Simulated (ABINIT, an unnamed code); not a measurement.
Entries from a set of simulations; values are calculated unless marked as measured.

```
! title: TaS2 (P6_3/mmc): zone-centre phonons
! method: DFT LDA, scalar-relativistic, plane waves, PseudoDojo norm-conserving pseudopotentials
! program: ABINIT 10.8.3
! settings of one run: cutoff 25 Ha, 9×9×2 k-mesh, nonlocal form spherical harmonics, Gaussian occupations, smearing width 0.01 Ha, q point (0, 0, 0), tolvrs 1.00e-10
! notes: Spin-orbit coupling is left out, which can matter for the heavy elements here. In a metal the frequencies hang on the k mesh and the smearing, most of all near Kohn anomalies.
! space group after relaxation: P6_3/mmc
! volume per atom: 17.8 Å³
! highest optical zone-centre mode (no LO-TO term): 397.4 cm⁻¹
! lowest optical zone-centre mode: 32.0 cm⁻¹
! imaginary optical modes at the zone centre (no q mesh in this session): none
CELL_PARAMETERS angstrom
3.26877 0.00000 0.00000
-1.63438 2.83084 0.00000
0.00000 0.00000 11.53504
ATOMIC_POSITIONS crystal
Ta 0.00000 0.00000 0.25000
Ta 0.00000 0.00000 0.75000
S 0.33333 0.66667 0.11585
S 0.66667 0.33333 0.61585
S 0.33333 0.66667 0.38415
S 0.66667 0.33333 0.88415
```

Measured cost of this study's runs, whether or not they are used above (LDA, TaS2, 6 atoms), on shared hosts:

| program | run | k-mesh | cutoff | hardware | runs | wall time |
| --- | --- | --- | --- | --- | --- | --- |
| unnamed code | SCF | 6×6×2 | 680.3 eV | 4 threads of Arm Neoverse V2 | 1 | 2.2 s |
| unnamed code | cell relaxation | 9×9×2 | 680.3 eV | 4 threads of Arm Neoverse V2 | 1 | 25 s |

Each time is that of one step. Some steps read the files of earlier runs, which need not all be listed here.

[Host names and launcher messages were left out of these logs when they were recorded.]

[Logs are printed without paths, hosts, clocks, repeated set-up lines and the standing remarks that a program may print on its own settings, such as how far it seeks lower states.]

[Hosts, paths, dates, database ids (printed as entryN), source tags and the programs' standing remarks are cut or masked in the printed files.]
